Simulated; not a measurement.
# LiPd (Pm-3m): phonons and vibrational spectra

How does LiPd (Pm-3m) vibrate, and is this structure a minimum?

Main program and level: unnamed code; DFT PBEsol, scalar-relativistic, plane waves, PAW; PAW set soft_1.

## Step 1: The starting structure

It takes space group Pm-3m (No. 221, cubic). Conventional cell: a = 2.977 Å, b = 2.977 Å, c = 2.977 Å, α = 90.00°, β = 90.00°, γ = 90.00°. Nearest to Li lie 8 Pd at 2.58 Å. Nearest to Pd lie 8 Li at 2.58 Å. Farther neighbours are not listed.

## Step 2: Bringing the structure to rest

Harmonic phonons are second derivatives at a point where the forces vanish, and they are wanted at zero stress, so atoms and cell are relaxed first.

input.yaml reads:

```yaml
crystal:
  lattice:
    - [2.977, 0.0, 0.0]
    - [0.0, 2.977, 0.0]
    - [0.0, 0.0, 2.977]
  atoms:
    - { symbol: Li, position: [0.0, 0.0, 0.0] }
    - { symbol: Pd, position: [0.5, 0.5, 0.5] }
kpoints:
  mp_grid: { grid: [14, 14, 14] }
hamiltonian:
  xc: pbesol
  pseudopotentials: { kind: paw, paw: { folder: soft_1 }, xc_functional: pbe }
scf:
  occupations: { method: gaussian, width: 0.1 }
output:
  forces: true
  stress: true
  eigenvalues: true
relax:
  adjacent_minimum: "off"
  f_tol: 0.005
  max_steps: 80
  cell: { stress_tol: 0.05 }
```

Run with:

```bash
$ dft run input.yaml --threads 4 --pin off --max-ram 10240MiB --backend cpu --events-out ev --progress --plain --runs-dir out
```

Numbers of over 12 decimals in the logs are rounded to 6 here.

The log of the run:

```text
Engine: dft, aarch64-unknown-linux-gnu
Pseudopotentials: kind: paw
Pseudopotential: Li, paw, valence charge 3, recommended cutoff 420 eV (normal), soft_1/Li.paw
Pseudopotential: Pd, paw, valence charge 18, recommended cutoff 420 eV (normal), soft_1/Pd.paw
Functional definition: PBEsol
  exchange = pbesol_x
  correlation = pbesol_c
Crystal: 2 atoms, lattice volume = 26.384 Å³
Basis set: ecut = 420 eV, 485 PW (Γ), exchange–correlation on 40×40×40 points (8 copies of the dense FFT grid, shifted against one another)
Bands: 15, of which v1, the nominal top of the filled ones, is band 11 counted from 1 (10 counted from 0)
Symmetry: 48 space group operations
Space group: Pm-3m (ITA 221), of the structure as read, at distance tolerance 3.0e-5 Å
k-points: 120 of 2744
Non-local potential: Li, projectors of the file, l = 0: 3, l = 1: 2, l = 2: 1
Non-local potential: Pd, projectors of the file, l = 0: 2, l = 1: 2, l = 2: 2, l = 3: 1
PAW form: soft (Blöchl's): semilocal exchange-correlation on the pseudo side does not see the compensation charge
PAW frozen core: Pd, regenerated for the run's functional, and the local potential with it (the file was generated under x = pbe(κ = 0.804, μ = 0.219515), c = pbe(β = 0.066725))
PAW one-centre angular grid: Li, 110 points (default); XC on 64 Gauss nodes
PAW one-centre angular grid: Pd, 590 points (default); XC on 64 Gauss nodes
Initial density: superposition of atomic densities (chi_scale 0.1, normalization cell, long waves kept (reshape's long-wave potential 0.00 eV rms))
Initial wavefunctions: pseudopotential atomic-orbital guess
Functional: x = pbesol(κ = 0.804, μ = 0.123457), c = pbesol(β = 0.046)
SCF iter   1: F=—  HF=-7113.819764 eV  |F-HF|=—  |Δ(HF+E_count)|=         —  Δρ=2.28e-1  dr2=1.88e1  ethr=3.10e-3  ⟨swp⟩=5.4  Hψ=8079  notcnv=0
preconditioner: auto → none  [metal: Δε(μ)=0.015 eV  Ē_g=9.179 eV  σ=0.100 eV  W_gap=0.08  n_scr=6 (ndim 8)  ℏωp=24.0 eV  f_vac=0.000  D(μ)=2.12/eV (n_scr^D=26)  sad-step TF]
SCF iter   2: F=—  HF=-7111.911149 eV  |F-HF|=—  |Δ(HF+E_count)|=    1.91e0  Δρ=1.44e-1  dr2=8.01e0  ethr=3.10e-3  ⟨swp⟩=2.5  Hψ=3879  notcnv=0  defer=40
SCF iter   3: F=—  HF=-7110.446500 eV  |F-HF|=—  |Δ(HF+E_count)|=    1.46e0  Δρ=2.57e-2  dr2=2.11e-1  ethr=3.10e-3  ⟨swp⟩=3.0  Hψ=3358  notcnv=0  defer=40
SCF iter   4: F=—  HF=-7110.409915 eV  |F-HF|=—  |Δ(HF+E_count)|=   3.66e-2  Δρ=2.71e-3  dr2=1.68e-3  ethr=1.00e-3  ⟨swp⟩=2.1  Hψ=3227  notcnv=0  defer=51
SCF iter   5: F=—  HF=-7110.409694 eV  |F-HF|=—  |Δ(HF+E_count)|=   2.21e-4  Δρ=7.00e-4  dr2=9.71e-5  ethr=8.02e-6  ⟨swp⟩=2.3  Hψ=2440  notcnv=0  defer=51
SCF iter   6: F=—  HF=-7110.409628 eV  |F-HF|=—  |Δ(HF+E_count)|=   6.57e-5  Δρ=9.85e-5  dr2=1.07e-6  ethr=4.63e-7  ⟨swp⟩=1.4  Hψ=1912  notcnv=0  defer=51
SCF iter   7: F=-7110.409628 eV  HF=-7110.409628 eV  |F-HF|=1.35e-9  |Δ(HF+E_count)|=   3.05e-7  Δρ=3.79e-6  dr2=2.13e-9  ethr=4.76e-10  ⟨swp⟩=6.5  Hψ=8385  notcnv=0
SCF 1 converged in 7 iterations: F = -7110.409628 eV  dr2 = 2.13e-9
  greatest PAW one-centre occupation: 1.000 electrons in one spin orbital (limit 2), on the Li atom at site 0 (counted from 0), in its partial waves of l = 0
relax step   1: F+E_penalty+E_count = -7110.40962794 eV  Δ(F+E_penalty+E_count) = +0.000e0 eV  max|allowed force component| = 2.777e-29 eV/Å  Δτ_max = 0.0000 Å  P = -3.013 GPa  Ω = 26.384 Å³  (7 SCF iters, dr2 threshold 1.00e-7 eV, accepted)
Crystal: 2 atoms, lattice volume = 25.383 Å³
Initial density: handed on by an earlier stage of this run
Initial wavefunctions: those handed on with the density
iter 1 solved again at ethr=1.06e-4 eV; its pass at ethr=3.10e-3 eV (dr2=2.22e-2 eV) is discarded
SCF iter   1: F=—  HF=-7110.423723 eV  |F-HF|=—  |Δ(HF+E_count)|=         —  Δρ=7.50e-3  dr2=2.03e-2  ethr=1.06e-4  ⟨swp⟩=1.0  Hψ=10964  notcnv=0
preconditioner: auto → none  [metal: Δε(μ)=0.013 eV  Ē_g=10.785 eV  σ=0.100 eV  W_gap=0.07  n_scr=6 (ndim 8)  ℏωp=24.4 eV  f_vac=0.000  D(μ)=0.87/eV (n_scr^D=6)]
SCF iter   2: F=—  HF=-7110.420186 eV  |F-HF|=—  |Δ(HF+E_count)|=   3.54e-3  Δρ=2.54e-3  dr2=2.52e-3  ethr=9.64e-5  ⟨swp⟩=1.0  Hψ=1801  notcnv=0
SCF iter   3: F=—  HF=-7110.419601 eV  |F-HF|=—  |Δ(HF+E_count)|=   5.85e-4  Δρ=5.48e-4  dr2=1.22e-4  ethr=1.20e-5  ⟨swp⟩=1.1  Hψ=1809  notcnv=0
SCF iter   4: F=—  HF=-7110.419578 eV  |F-HF|=—  |Δ(HF+E_count)|=   2.28e-5  Δρ=8.96e-5  dr2=6.25e-7  ethr=5.79e-7  ⟨swp⟩=2.2  Hψ=2175  notcnv=0
iter 5 did not close the SCF: its close was put off for the readings that it lacked (scf_convergence_deferred on its scf_iter line)
SCF iter   5: F=-7110.419579 eV  HF=-7110.419579 eV  |F-HF|=9.71e-10  |Δ(HF+E_count)|=   3.44e-7  Δρ=4.80e-6  dr2=3.12e-9  ethr=2.98e-9  ⟨swp⟩=2.1  Hψ=2380  notcnv=0
SCF iter   6: F=-7110.419579 eV  HF=-7110.419579 eV  |F-HF|=7.28e-12  |Δ(HF+E_count)|=  6.95e-10  Δρ=3.30e-7  dr2=1.18e-11  ethr=1.48e-11  ⟨swp⟩=1.1  Hψ=5362  notcnv=0
SCF 2 converged in 6 iterations: F = -7110.419579 eV  dr2 = 1.18e-11
relax step   2: F+E_penalty+E_count = -7110.41957875 eV  Δ(F+E_penalty+E_count) = -9.951e-3 eV  max|allowed force component| = 7.079e-30 eV/Å  Δτ_max = 0.0000 Å  P = -0.017 GPa  Ω = 25.383 Å³  energy of the carried Pulay correction = +1.290e-4 eV  (6 SCF iters, dr2 threshold 2.00e-7 eV, accepted)
Initial wavefunctions: pseudopotential atomic-orbital guess (no wavefunctions were taken with the density)
iter 1 solved again at ethr=3.68e-9 eV; its pass at ethr=3.10e-3 eV (dr2=7.72e-7 eV) is discarded
SCF iter   1: F=—  HF=-7110.419426 eV  |F-HF|=—  |Δ(HF+E_count)|=         —  Δρ=5.03e-5  dr2=1.16e-7  ethr=3.68e-9  ⟨swp⟩=3.3  Hψ=13683  notcnv=0
preconditioner: auto → none  [metal: Δε(μ)=0.003 eV  Ē_g=10.850 eV  σ=0.100 eV  W_gap=0.02  n_scr=6 (ndim 8)  ℏωp=24.4 eV  f_vac=0.000  D(μ)=0.78/eV (n_scr^D=6)]
SCF iter   2: F=—  HF=-7110.419423 eV  |F-HF|=—  |Δ(HF+E_count)|=   3.87e-6  Δρ=2.21e-5  dr2=1.93e-8  ethr=5.53e-10  ⟨swp⟩=2.0  Hψ=2933  notcnv=0
SCF iter   3: F=—  HF=-7110.419423 eV  |F-HF|=—  |Δ(HF+E_count)|=   3.52e-8  Δρ=4.19e-6  dr2=6.22e-10  ethr=9.21e-11  ⟨swp⟩=2.4  Hψ=3097  notcnv=0
SCF iter   4: F=—  HF=-7110.419423 eV  |F-HF|=—  |Δ(HF+E_count)|=   1.96e-9  Δρ=5.65e-7  dr2=2.96e-11  ethr=2.96e-12  ⟨swp⟩=2.1  Hψ=2526  notcnv=0
iter 5 did not close the SCF: its close was put off for the readings that it lacked (scf_convergence_deferred on its scf_iter line)
SCF iter   5: F=-7110.419423 eV  HF=-7110.419423 eV  |F-HF|=9.09e-13  |Δ(HF+E_count)|=  4.18e-11  Δρ=3.02e-8  dr2=2.65e-13  ethr=1.00e-12  ⟨swp⟩=1.0  Hψ=1800  notcnv=0
SCF iter   6: F=-7110.419423 eV  HF=-7110.419423 eV  |F-HF|=0.00e0  |Δ(HF+E_count)|=    0.00e0  Δρ=7.13e-9  dr2=1.04e-14  ethr=1.00e-12  ⟨swp⟩=3.0  Hψ=5946  notcnv=0
SCF 3 converged in 6 iterations: F = -7110.419423 eV  dr2 = 1.04e-14
relax step   3: F+E_penalty+E_count = -7110.41942256 eV  Δ(F+E_penalty+E_count) = +1.562e-4 eV  max|allowed force component| = 1.837e-30 eV/Å  Δτ_max = 0.0000 Å  P = -0.008 GPa  Ω = 25.383 Å³  stress off target by 8.10e-3 GPa  SCF on the basis re-selected at this cell (its energy is not comparable with the rows above)  (6 SCF iters)
basis re-selected at this cell: Δ(F+E_penalty+E_count) = +1.562e-4 eV, ΔP = +0.008 GPa vs the last step (what re-selecting the basis moved, of the pressure what is left beyond the Pulay correction that the steps carried, after the strain that the cell walked since its last selection, with what the two solves' SCF thresholds leave and, on support functions, any second-order correction that the steps lacked; it is no m [...]
SCF converged after 6 iterations
Free energy (F): -7110.419423 eV
Harris-Foulkes:  -7110.419423 eV  (|F-HF|=0.00e0)
Internal energy: -7110.415529 eV  (E = F + TS)
E sigma→0 (E₀):  -7110.417476 eV
Entropy (-TS):   -0.003894 eV (-1.947 meV/atom)
Fermi energy:    12.272373 eV
--- Per-component energies (eV) ---
  E_band       = -317.206709
  E_kinetic    = 469.332232
  E_local      = -2473.387157  (includes V_loc(G=0)·N_el)
  E_nonlocal   = 353.585570
  E_hartree    = 982.930490
  E_xc         = -147.187897
  E_vxc        = -187.081543  (∫ρ·V_xc dr)
  E_paw        = -3769.138928  (= ΣΔE_a)
  E_vpaw       = -445.517287  (= ΣTr[D̂ρ^β])
  E_aug_tail   = 0.000490  (compensation charges beyond the density's cutoff)
  E_ewald      = -2526.852853
  E_core_change = 0.302525  (= ΣΔE_core)
  E_smearing   = -0.003894  (= −TS)
  E_closure    = -0.000000  (closes the sum)
  Σ components = -7110.419423   (vs F -7110.419423, Δ=0.00e0)
--- Forces (eV/Å), atoms counted from 1 ---
  atom   1  Li    -0.00000000    -0.00000000    -0.00000000
  atom   2  Pd    -0.00000000    -0.00000000     0.00000000
  max |Σ_I F_I| component: 3.69e-30 eV/Å
--- Stress (GPa, compression-positive) ---
       -0.008103       0.000000      -0.000000
        0.000000      -0.008103      -0.000000
       -0.000000      -0.000000      -0.008103
  P = ⅓ Tr σ = -0.0081 GPa (-0.081 kbar)
--- Band table (eV; the first three rows and the last of 120) ---
  k-point 0: bands = [... 7 lower, 8.7656, 11.4804, 11.4804, 11.4804, 21.3687, 21.3687, 21.3687, 27.5994]
  k-point 1: bands = [... 7 lower, 8.8183, 11.4173, 11.4173, 11.4853, 20.8968, 21.5301, 21.5301, 27.4936]
  k-point 2: bands = [... 7 lower, 8.9923, 11.2471, 11.2471, 11.4991, 19.7983, 21.9960, 21.9960, 27.1995]
  k-point 119: bands = [... 7 lower, 8.5999, 12.3289, 12.3289, 19.0119, 19.0119, 19.0119, 21.8666, 21.8666]
--- Relaxed structure (2 steps of the walk, 2 accepted, 1 SCFs on fresh bases) ---
  F+E_penalty+E_count = -7110.41942256 eV   max|allowed force component| = 1.837e-30 eV/Å   (the final SCF, on the basis selected at the relaxed cell)
  cell:  # Å, volume = 25.3830 Å³
    - [2.938876, 0, 0]
    - [0, 2.938876, 0.0]
    - [0, 0.0, 2.938876]
  atoms:
    - { symbol: Li, position: [0, 0, 0] }
    - { symbol: Pd, position: [0.5, 0.5, 0.5] }
```

Run time: 1.9 s. Hardware: 4 threads of Arm Neoverse V2, shared host; peak memory 0.34 GiB.

Relaxation path:

```tsv
step	energy less that of the first step (eV)	largest force component (eV/Å)	pressure (GPa)	volume (Å³)
1	0.0000	0.0000	-3.01	26.38
2	-0.0100	0.0000	-0.02	25.38
3*	-0.0098	0.0000	-0.01	25.38
```

Relaxation steps marked * repeat the geometry before them on a plane-wave basis chosen anew for their cell, so energy and pressure can jump there.

Forces are held to the 48 operations that the run works with; a distortion that breaks them can't arise in this run.

```tsv
conventional cell, symmetrised	before	after	change
a (Å)	2.977	2.939	-1.3 %
b (Å)	2.977	2.939	-1.3 %
c (Å)	2.977	2.939	-1.3 %
volume (Å³/atom)	13.19	12.69	-3.8 %
```

Final coordinates:

```cif
data_structure
_symmetry_space_group_name_H-M 'P 1'
_symmetry_Int_Tables_number 1
_cell_length_a 2.9389
_cell_length_b 2.9389
_cell_length_c 2.9389
_cell_angle_alpha 90.000
_cell_angle_beta 90.000
_cell_angle_gamma 90.000
_cell_volume 25.38
loop_
_atom_site_label
_atom_site_type_symbol
_atom_site_fract_x
_atom_site_fract_y
_atom_site_fract_z
_atom_site_occupancy
Li1 Li 0.00000 0.00000 0.00000 1
Pd2 Pd 0.50000 0.50000 0.50000 1
```

This step gave:

```
pressure          : -0.008103 GPa
volume per atom   : 12.69 Å³
gap on the k-mesh : 0 eV
```

In this step the volume went from 13.19 to 12.69 Å³/atom.

## Step 3: Tight relaxation

Phonons need a cell at rest on their own settings, so the relaxation is repeated with tight tolerances on forces and stress, using the mesh and the filling of the phonon run that follows.

input.yaml, the sections that differ from step 2:

```yaml
crystal:
  lattice:
    - [2.9388759252, 0.0, 0.0]
    - [0.0, 2.9388759252, 0.0]
    - [0.0, 0.0, 2.9388759252]
  atoms:
    - { symbol: Li, position: [0.0, 0.0, 0.0] }
    - { symbol: Pd, position: [0.5, 0.5, 0.5] }
kpoints:
  mp_grid: { grid: [16, 16, 16] }
scf:
  occupations: { method: methfessel_paxton, width: 0.2 }
relax:
  adjacent_minimum: "off"
  f_tol: 0.001
  max_steps: 60
  cell: { stress_tol: 0.01 }
# hamiltonian, output: as in step 2
```

The log of the run:

```text
[...]
Crystal: 2 atoms, lattice volume = 25.383 Å³
Basis set: ecut = 420 eV, 485 PW (Γ), exchange–correlation on 40×40×40 points (8 copies of the dense FFT grid, shifted against one another)
Bands: 15, of which v1, the nominal top of the filled ones, is band 11 counted from 1 (10 counted from 0)
Symmetry: 48 space group operations
[...]
k-points: 165 of 4096
[...]
k-point 164: bands = [... 7 lower, 8.6069, 12.3395, 12.3395, 19.0246, 19.0246, 19.0246, 21.8809, 21.8809]
--- Relaxed structure (2 steps of the walk, 2 accepted, 1 SCFs on fresh bases) ---
[...]
cell:  # Å, volume = 25.3675 Å³
    - [2.938276, 0, 0]
    - [0, 2.938276, 0]
    - [0, 0, 2.938276]
  atoms:
    - { symbol: Li, position: [0, 0, 0] }
    - { symbol: Pd, position: [0.5, 0.5, 0.5] }
[key lines of the parts left out:]
SCF converged after 4 iterations
Free energy (F): -7110.419322 eV
Fermi energy:    12.273431 eV
P = ⅓ Tr σ = -0.0037 GPa (-0.037 kbar)
```

Elapsed: 2.3 s, on 4 threads; peak memory 0.36 GiB.

Little changed from the start: no atom moved by 0.005 Å and no cell edge by 0.1 %.

Numbers from this step:

```yaml
pressure: -0.003684 GPa
volume_per_atom: 12.68 Å³
```

The forces vanish by symmetry and the pressure is -0.004 GPa, within the tolerances set. The cell now holds 12.68 Å³/atom.

## Step 4: Modes at Γ

The zone centre comes first: it holds the modes that light can see, as far as symmetry allows. No field response is asked, since the mesh shows no gap.

input.yaml, the sections that differ from step 3:

```yaml
crystal:
  lattice:
    - [2.9382761439, 0.0, 0.0]
    - [0.0, 2.9382761439, 0.0]
    - [0.0, 0.0, 2.9382761439]
  atoms:
    - { symbol: Li, position: [0.0, 0.0, 0.0] }
    - { symbol: Pd, position: [0.5, 0.5, 0.5] }
output:
  eigenvalues: true
phonons:
  method: dfpt
# kpoints, hamiltonian, scf: as in step 3
# relax: removed
```

The log of the run:

```text
[...]
Crystal: 2 atoms, lattice volume = 25.368 Å³
Basis set: ecut = 420 eV, 485 PW (Γ), exchange–correlation on 40×40×40 points (8 copies of the dense FFT grid, shifted against one another)
Bands: 15, of which v1, the nominal top of the filled ones, is band 11 counted from 1 (10 counted from 0)
Symmetry: 48 space group operations
k-points: 405 of 4096 (irreducible under 8 space group operations, time reversal used)
[...]
SCF iter   1: F=—  HF=-7113.814318 eV  |F-HF|=—  |Δ(HF+E_count)|=         —  Δρ=2.31e-1  dr2=1.82e1  ethr=3.10e-3  ⟨swp⟩=5.1  Hψ=26655  notcnv=0
[...]
SCF iter   8: F=-7110.419322 eV  HF=-7110.419322 eV  |F-HF|=0.00e0  |Δ(HF+E_count)|=  4.38e-10  S|Δr|=    0.00e0  Δρ=2.19e-7  dr2=8.56e-12  ethr=1.00e-12  ⟨swp⟩=5.4  Hψ=28106  notcnv=0
SCF 1 converged in 8 iterations: F = -7110.419322 eV  dr2 = 8.56e-12
[...]
DFPT response loops at Γ: preconditioner auto → Kerker (q_TF=auto, 2.644 Å⁻¹) (partly filled bands, converged f_vac=0.000); β = 1.00, the filter's whole step (`scf.mixing.beta` (0.50) is not read by the response loops under this deck's `scf.mixing.preconditioner`; to damp them name `kerker` or `kerker_dos`, under which they read `scf.mixing.beta`, and type it under 1.00, their step now; both keys bind the ground state too); Broyden in place of MSR1
SCF converged after 8 iterations
[...]
Free energy (F): -7110.419322 eV
[...]
Internal energy: -7110.419889 eV  (E = F + TS)
E sigma→0 (E₀):  -7110.419463 eV
Entropy (-TS):   0.000567 eV (0.284 meV/atom)
Fermi energy:    12.273432 eV
[...]
--- Band table (eV; the first three rows and the last of 405) ---
  k-point 0: bands = [... 7 lower, 8.7728, 11.4901, 11.4901, 11.4901, 21.3814, 21.3814, 21.3814, 27.6152]
  k-point 1: bands = [... 7 lower, 8.8130, 11.4414, 11.4414, 11.4939, 21.0134, 21.5054, 21.5054, 27.5337]
  k-point 2: bands = [... 7 lower, 8.9428, 11.3069, 11.3069, 11.5047, 20.1182, 21.8662, 21.8662, 27.3029]
  k-point 404: bands = [... 7 lower, 8.6069, 12.3395, 12.3395, 19.0246, 19.0246, 19.0246, 21.8809, 21.8809]
--- Phonons (Γ-DFPT): 2 representative perturbations + reference, on 405 of 4096 k-points (Σ response iterations 7) ---
  k mesh reduced under 8 symmetry operations, with k and −k counted as one. Each operation leaves every solved perturbation unchanged. A smaller set is not used because it would not reduce the number of displacements times k-points to solve
  ASR residual: 4.110e-5 → 0.000e0 eV/Å²; symmetrization residual: 1.549e-7 eV/Å²
  ASR residual per site (eV/Å²): 2.50e-5 4.11e-5
  Γ frequencies (cm⁻¹): 0.00 0.00 0.00 393.26 393.26 393.26
  non-analytic LO–TO correction: not included (Born effective charges unavailable; polar crystals: no LO–TO splitting at Γ)
```

Run time: 8 s. Hardware: 4 threads; peak memory 0.65 GiB; 29 s of CPU time.

Reading the cycles: dr2 is the Hartree energy of the density residual (eV), the measure of convergence; HF is the Harris–Foulkes estimate of the energy, which meets the free energy F at convergence.

Numbers from this step:

- sum-rule residual before enforcement: 4.11e-5 eV/Å²
- point group: m-3m
- highest optical mode at the zone centre (no LO-TO term): 393.3 cm⁻¹
- lowest optical zone-centre mode: 393.3 cm⁻¹

Patterns of degenerate modes are one choice out of their space. Modes at Γ, with each element's share of the kinetic energy:

```tsv
mode	frequency (cm⁻¹)	symmetry	Li %	Pd %
1	0.0	acoustic	6	94
2	0.0	acoustic	6	94
3	0.0	acoustic	6	94
4	393.3	T1u	94	6
5	393.3	T1u	94	6
6	393.3	T1u	94	6
```

Displacements in mode 6 (393.3 cm⁻¹), the largest set to 1:
```
Li1  0.00  0.00  1.00
Pd2  0.00  0.00 -0.07
```

Before it was imposed, the acoustic sum rule was missed by 4.1e-5 eV/Å². Small misses are needed for a sound result but don't prove that mesh and cutoff are converged. The lowest optical mode is real, 393 cm⁻¹.

(Part 1 of 2 ends here.)

[Logs are printed without paths, hosts, clocks, repeated set-up lines and the standing remarks that a program may print on its own settings, such as how far it seeks lower states.]

[Hosts, paths, dates, database ids (printed as entryN), source tags and the programs' standing remarks are cut or masked in the printed files.]
